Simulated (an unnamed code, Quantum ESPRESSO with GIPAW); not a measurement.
# BaAl2Si2O8: which site gives which 17O line?

The values are calculated: DFT, PBEsol, plane-wave PAW (pslibrary 1.0.0 recipes), scalar-relativistic, GIPAW shieldings (Quantum ESPRESSO with GIPAW, a patched development version); field gradients by the unnamed code. Shieldings are without the macroscopic shape term, which is common to all sites.

```xyz
13
Lattice="5.4187 0.0000 0.0000 -2.7094 4.6928 0.0000 0.0000 0.0000 7.9187" Properties=species:S:1:pos:R:3 pbc="T T T"
Ba    0.0000    0.0000    0.0000
Si    0.0000    3.1285    2.2469
Si    2.7094    1.5643    5.6717
Al    2.7094    1.5643    2.3474
Al    0.0000    3.1285    5.5713
O     2.7094    1.5643    4.0686
O     0.0000    3.1285    3.8500
O     0.0000    4.6468    1.6225
O     1.3149    2.3693    1.6225
O    -1.3149    2.3693    1.6225
O     2.7094    0.0459    6.2962
O     1.3945    2.3234    6.2962
O     4.0243    2.3234    6.2962
```

The cell is a computed entry of the Materials Project; it need not be the form that is stable at ambient conditions. The coordinates shown are those after relaxation (atoms relaxed).

The O sites:

```csv
site,atom no.,atoms in cell,site symmetry,surroundings,bonds (Å)
O(1),6,2,3m,"bridging Al-O-Si, 180°",1.60 to 1.72
O(2),8,6,m,"bridging Al-O-Si, 133°; 4 neighbours",1.64 to 3.16
```

The lines to be assigned:

```csv
line,σ_iso (ppm),relative area,span (ppm),skew,|C_Q| (MHz),η_Q
A,205.6,1,64.2,1.00,4.88,0.00
B,184.7,3,27.4,0.41,3.26,0.04
```

Simulated spectrum: 17O fast MAS, 9.4 T (54.3 MHz), central transition to second order, lines broadened by 1.9 ppm; the axis counts ppm from the isotropic position of the most shielded site, as −Δσ; rigid lattice, with dipolar and J couplings and satellite transitions left out.

(offset (ppm), intensity): (26.9, 0.00), (21.9, 0.00), (16.9, 0.02), (12.3, 1.00), (11.9, 0.94), (7.3, 0.46), (2.3, 0.38), (-2.7, 0.37), (-7.4, 0.42), (-12.4, 0.79), (-17.4, 0.28), (-17.7, 0.30), (-22.0, 0.17), (-27.0, 0.13), (-32.0, 0.11), (-37.0, 0.06), (-41.6, 0.06), (-46.6, 0.05), (-51.6, 0.05), (-56.2, 0.06), (-61.2, 0.06), (-66.2, 0.07), (-70.8, 0.09), (-75.1, 0.18), (-75.8, 0.15), (-80.8, 0.01), (-85.8, 0.01), (-90.5, 0.01), (-95.5, 0.01), (-100.5, 0.01), (-105.1, 0.01), (-110.1, 0.01), (-115.1, 0.01), (-119.7, 0.01), (-124.7, 0.00), (-129.7, 0.00), (-134.3, 0.00)

Most prominent maxima (ppm: height): 12.3: 1.00, -12.4: 0.79, -17.7: 0.30, -75.1: 0.18.

Assign each line to a crystallographic site.

By the calculation: A is O(1) (bridging Al-O-Si, 180°); B is O(2) (bridging Al-O-Si, 133°; 4 neighbours). The areas settle A and B, whose multiplicities are unique. O(1) lies on an axis of order three or more, which demands η_Q = 0 and an axial or isotropic tensor.

Wall times in the study that this comes from, which may hold more runs than are used here (PBEsol, BaAl2Si2O8, 13 atoms, k-mesh 4×4×3), on shared hosts:

| program | run | cutoff | hardware | wall time |
| --- | --- | --- | --- | --- |
| unnamed code | SCF and fields at the nuclei | 420 eV | 4 threads of Arm Neoverse V2 | 1.2 s |

Each time is that of one step. Some steps read the files of earlier runs, which need not all be listed here.

[Banner, clock, file and message-heading lines were taken out of the pw.x and gipaw.x logs.]

[Logs are printed without paths, hosts, clocks, repeated set-up lines and the standing remarks that a program may print on its own settings, such as how far it seeks lower states.]

[Hosts, paths, dates, database ids (printed as entryN), source tags and the programs' standing remarks are cut or masked in the printed files.]

[This study's Quantum ESPRESSO runs used a patched development version (8.0dev).]
